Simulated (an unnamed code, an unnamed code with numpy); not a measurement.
## SiO2 (Quartz high): band edges, effective masses and transport

The structure is hexagonal, space group P6_222 (No. 180). Conventional cell: a = 5.081 Å, b = 5.081 Å, c = 5.560 Å, α = 90.00°, β = 90.00°, γ = 120.00°. Si has 4 O at 1.62 Å nearest. Nearest to O lie 2 Si at 1.62 Å. Farther neighbours and most contacts between anions are not listed.

```yaml
method: DFT PBEsol, scalar-relativistic, plane waves, PAW; PAW set soft_1
program: the unnamed code and the unnamed code with numpy post-processing
settings_of_one_run: cutoff 600 eV, 6×6×4 k-mesh, fixed occupations, PAW set soft 1
cost: 8 runs, 69 s in all on 8 threads of Arm Neoverse V2, shared host (the runs of this entry)
notes: The database entry behind the starting cell is an old determination (1926). Semilocal functionals usually give gaps that are too small, and light masses that are too light along with them. A zone-centre mode is imaginary: this structure is unstable and would distort.
gap: 5.543 eV, indirect
valence_band_maximum: Γ–A at 0.85
conduction_band_minimum: Γ
electron_masses_m: 0.511, 0.527, 0.527
hole_masses_m: 2.26, 3.11, 3.11
hole_valleys: 2
seebeck_coefficient_at_300_k_n_type_1e19_cm_minus3_x_y_z: -220, -220, -229 µV/K
seebeck_coefficient_at_300_k_p_type_1e19_cm_minus3_x_y_z: 582, 582, 602 µV/K
```

SiO2 (Quartz high) has an indirect gap of 5.54 eV at this level, from Γ–A at 0.85 to Γ, with conductivity masses of 0.52 mₑ (from the curvature) for electrons and 2.8 mₑ for holes. The conduction valley is nearly isotropic.

[Launcher and loader lines and one remark on files are left out of these logs.]

[Logs are printed without paths, hosts, clocks, repeated set-up lines and the standing remarks that a program may print on its own settings, such as how far it seeks lower states.]

[Hosts, paths, dates, database ids (printed as entryN), source tags and the programs' standing remarks are cut or masked in the printed files.]
